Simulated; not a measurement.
# Optical spectrum of Al2O3 (Corundum), level by level, part 2 of 2

How far do the settings move the optical read-outs of Al2O3 (Corundum)?

DFT, PBE, plane-wave PAW, default files, scalar-relativistic, independent-particle optical response without local fields.

So far, electronic dielectric constant ε∞, mean over x, y and z (by symmetry where fewer were run): step 2 (spectrum, PBE, no local fields) 3.31; step 6 (static response with local fields, r2SCAN) 3.06.

## (7) Norm-conserving files

The geometry of step 2 again, with the potentials and the cutoff changed.

Another family of potentials for the same physics.

This step: DFT, PBE, plane waves, norm-conserving files, scalar-relativistic, independent-particle optical response without local fields.

Contents of input.yaml:

```yaml
crystal:
  lattice:
    - [2.38025, 1.3742379782, 4.3318666667]
    - [-2.38025, 1.3742379782, 4.3318666667]
    - [0.0, -2.7484759565, 4.3318666667]
  atoms:
    - { symbol: Al, position: [0.85216, 0.85216, 0.85216] }
    - { symbol: Al, position: [0.64784, 0.64784, 0.64784] }
    - { symbol: Al, position: [0.14784, 0.14784, 0.14784] }
    - { symbol: Al, position: [0.35216, 0.35216, 0.35216] }
    - { symbol: O, position: [0.05668, 0.75, 0.44332] }
    - { symbol: O, position: [0.75, 0.44332, 0.05668] }
    - { symbol: O, position: [0.44332, 0.05668, 0.75] }
    - { symbol: O, position: [0.94332, 0.25, 0.55668] }
    - { symbol: O, position: [0.25, 0.55668, 0.94332] }
    - { symbol: O, position: [0.55668, 0.94332, 0.25] }
kpoints:
  mp_grid: { grid: [6, 6, 6] }
scf:
  occupations: { method: fixed }
hamiltonian:
  xc: pbe
  pseudopotentials: { kind: nc }
output:
  optics:
    e_range: [0, 12]
    de: 0.05
    sigma: 0.1
    nscf_kmesh: { grid: [6, 6, 6] }
    bands: { spectra_wanted_up_to: 12 }
```

On the command line:

```
dft run input.yaml --threads 8 --pin off --max-ram 16384MiB --backend cpu --events-out ev --progress --plain --runs-dir out
```

Numbers of over 12 decimals in the logs are rounded to 6 here.

Log:

```text
[...]
Crystal: 10 atoms, lattice volume = 85.018 Å³
Basis set: ecut = 1240 eV, 8485 PW (Γ)
Bands: 34, of which v1, the nominal top of the filled ones, is band 24 counted from 1 (23 counted from 0)
[...]
k-points: 32 of 216
[...]
SCF 1 converged in 7 iterations: F = -3469.541221 eV  dr2 = 4.41e-8
[...]
SCF converged after 7 iterations
Free energy (F): -3469.541221 eV
[...]
Fermi energy:    7.704452 eV
[...]
(head of the table of spectra)
# eps_inf(xx yy zz) = 3.302738 3.302738 3.262727
# eps_inf_bands = all
# eps_inf_summed_bands(xx yy zz) = 3.149057 3.149057 3.104026
# eps_inf_completed(xx yy zz) = 3.302738 3.302738 3.262727
# k_sum = mesh_cells
# eps2_relative_error = 0.0013
# eps_inf_relative_error = 0.0054
# f_sum_n_eff(xx yy zz) = 26.302027 26.302027 26.004723 of n_electrons = 48.000000
# f_sum_n_eff_momentum_only(xx yy zz) = 31.830339 31.830339 31.514338
# n_bands = 51
# n_bands_set_by = photon_energy
# valid_up_to_ev = 20.739114
# evaluated_top_ev = 42.350000
# band_completion = completed
# lanczos_steps = 13
# wanted_up_to_ev = 12.000000
# change_inside_cells = 0.0003 (estimated)
```

Run time: 28 s. Hardware: 8 threads of Arm Neoverse V2, shared host; peak memory 2.1 GiB; 3.6 min of CPU time.

Read-outs, printed or worked out from the files:

* electronic dielectric constant ε∞, mean over x, y and z (by symmetry where fewer were run): 3.289
* absorption onset, first axis (α over 10⁴ cm⁻¹, or the direct gap if that lies higher): 6.260 eV
* main peak of Im epsilon, first axis: 11.24 eV
* least direct gap on the mesh: 6.238 eV
* bands summed: 51
* spectra valid up to: 20.74 eV
* program's estimate of the k-sum error in Im epsilon: 0.13 %
* electrons in the f-sum: 26.30

The Im ε, E ∥ x or y has structure finer than the step of the table below, so its rows give means over 0.5 eV, whole bins alone (the curve runs from 0 to 12 eV). Peaks (eV: height): base run 11.25: 6.20; norm-conserving files 11.25: 6.15.

The runs together, line E ∥ x or y. Im ε, E ∥ x or y against photon energy; means over each step:

```
photon energy (eV)  base run  norm-conserving files
               5.5         0                      0
               6.0   0.00790                0.00490
               6.5     0.348                  0.327
               7.0     0.593                  0.581
               7.5     0.755                  0.742
               8.0     0.930                  0.916
               8.5      1.09                   1.08
               9.0      1.30                   1.28
               9.5      1.85                   1.84
              10.0      2.87                   2.85
              10.5      3.92                   3.90
              11.0      5.40                   5.37
              11.5      5.77                   5.72
```

ε∞ goes from 3.31 to 3.29, the least direct gap goes from 6.22 to 6.24 eV and the onset goes from 6.24 to 6.26 eV, at 3.1 times the base run's time.

## (8) Runs side by side

Missteps, static runs and runs along another axis are left out of this table.

Times are for 8 threads of Arm Neoverse V2, shared host. The series side by side:

| no. | run | electronic dielectric constant ε∞, mean over x, y and z (by symmetry where fewer were run) | absorption onset, first axis (α over 10⁴ cm⁻¹, or the direct gap if that lies higher) (eV) | least direct gap on the mesh (eV) | time | memory (GiB) |
| --- | --- | --- | --- | --- | --- | --- |
| 1 | spectrum | 3.311 | 6.238 | 6.217 | 9.3 s | 1.2 |
| 2 | functional r2SCAN | 3.045 | 7.149 | 7.114 | 17 s | 1.5 |
| 3 | functional LDA | 3.380 | 6.176 | 6.160 | 9.6 s | 1.1 |
| 4 | functional PBEsol | 3.372 | 6.132 | 6.113 | 9.6 s | 1.1 |
| 5 | norm-conserving files | 3.289 | 6.260 | 6.238 | 28 s | 2.1 |

## (9) Results

| Property | Result |
| --- | --- |
| electronic dielectric constant ε∞, mean over x, y and z (by symmetry where fewer were run) (independent particles) | 3.31 |
| absorption onset, first axis (α over 10⁴ cm⁻¹, or the direct gap if that lies higher) | 6.24 eV |
| main peak of Im epsilon, first axis | 11.2 eV |
| electronic dielectric constant ε∞, mean over x, y and z (by symmetry where fewer were run) (static response with local fields, r2SCAN) | 3.06 |

**Reading.** ε∞ moves most in “functional r2SCAN” (-8 %), “functional LDA” (+2 %) and “functional PBEsol” (+2 %). It changes by under 1 % in “norm-conserving files”. The absorption coefficient passes 10⁴ cm⁻¹ at 6.24 eV, in the ultraviolet, so the visible is passed. Across the runs of step 8 the electronic dielectric constant ε∞, mean over x, y and z (by symmetry where fewer were run) runs from 3.05 (functional r2SCAN) to 3.38 (functional LDA), while the wall time spans a factor of 3.1. In the base spectrum excitons and phonon-assisted transitions are missing, and so are local fields; PBE gaps are as a rule too small, which pulls the onset down and ε∞ up. In the base run ε includes the program's bounded estimate of what the bands above those summed add.

Comparison with the measured values:

| quantity | measured | PBE, no local fields | r2SCAN, no local fields | LDA, no local fields | PBEsol, no local fields | PBE norm-conserving, no local fields |
| --- | --- | --- | --- | --- | --- | --- |
| refractive index (at 2000 nm) | 1.75 | 1.83 (+4.3 %) | 1.75 (-0.0 %) | 1.84 (+5.4 %) | 1.84 (+5.2 %) | 1.82 (+3.9 %) |

Measured values from arxiv:1802.06737 (2018).

**Verdict.** The refractive index is off by +4.3 % at PBE, no local fields: good agreement. Of the levels listed, nearest comes r2SCAN, no local fields (-0.0 %). No cell relaxation is part of this session.

[Logs are printed without paths, hosts, clocks, repeated set-up lines and the standing remarks that a program may print on its own settings, such as how far it seeks lower states.]

[Hosts, paths, dates, database ids (printed as entryN), source tags and the programs' standing remarks are cut or masked in the printed files.]
